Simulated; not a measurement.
Computed results, one entry a study.

### C (Fd-3m):VN3H (0), local modes and isotope shifts

The cell holds 64 atoms: 60 C, 3 N and 1 H. Its edges and angles: a = 7.143 Å, b = 7.143 Å, c = 7.143 Å, α = 90.0°, β = 90.0°, γ = 90.0°. It derives from C (space group Fd-3m). Nearest the centre at fractional (0.500, 0.500, 0.500): H64 at 0.57 Å, C60 at 1.64 Å, N23 at 1.69 Å, N16 at 1.69 Å, N38 at 1.70 Å, C19 at 2.51 Å, C28 at 2.51 Å, C12 at 2.52 Å.

* method: plane-wave PAW DFT, PBE; finite-displacement force constants among the atoms nearest to a defect, the others at rest
* program: unnamed code
* settings: cutoff 420 eV, 1×1×1 k-mesh, smearing width 0.01 eV, sites displaced 5, cell from the host's, relaxed in a run of its own
* cost: 1 run, 24 s in all on 4 threads of Intel Xeon Platinum 8259CL at 2.50GHz (Skylake/Cascade Lake), shared host (the runs of this entry)
* notes: One k-point samples the zone, so gaps and level spacings can miss the band edges. The program’s warnings: near symmetry operation missed by atoms and structure snapped to symmetry. Against the measured 3107 cm⁻¹ (arxiv:2102.00244), the nearest computed mode is 3219 cm⁻¹: 112 cm⁻¹ too high (4 %). Limits: harmonic modes at zero temperature, the far atoms held, one cell of 64 atoms sampled at the zone centre, and PBE’s own bond lengths, which move frequencies by a few per cent.
* atoms displaced: 5
* highest modes: 3219, 1341 (2 modes), 972 (2 modes), 944 cm⁻¹
* highest mode lies on: H64, share 0.93
* frequencies (PBE), computed and measured: 3219 and 3107 cm⁻¹

The highest mode among the displaced atoms lies at 3219 cm⁻¹, with a share of 0.93 on H64. More than 3 % above the host's highest zone-centre mode (1290 cm⁻¹, from a linear-response run of the host's unit cell, which may be at another functional or a lower cutoff, so it is good to some per cent) lie 3219 cm⁻¹ (H64), 1341 cm⁻¹ (2 modes, H64). A mode above the host's spectrum can't spread into the crystal, and holding atoms can only lower the highest mode, so that one is local unless the host has higher modes off the zone centre.

[Hosts, paths, dates, database ids (printed as entryN), source tags and the programs' standing remarks are cut or masked in the printed files.]
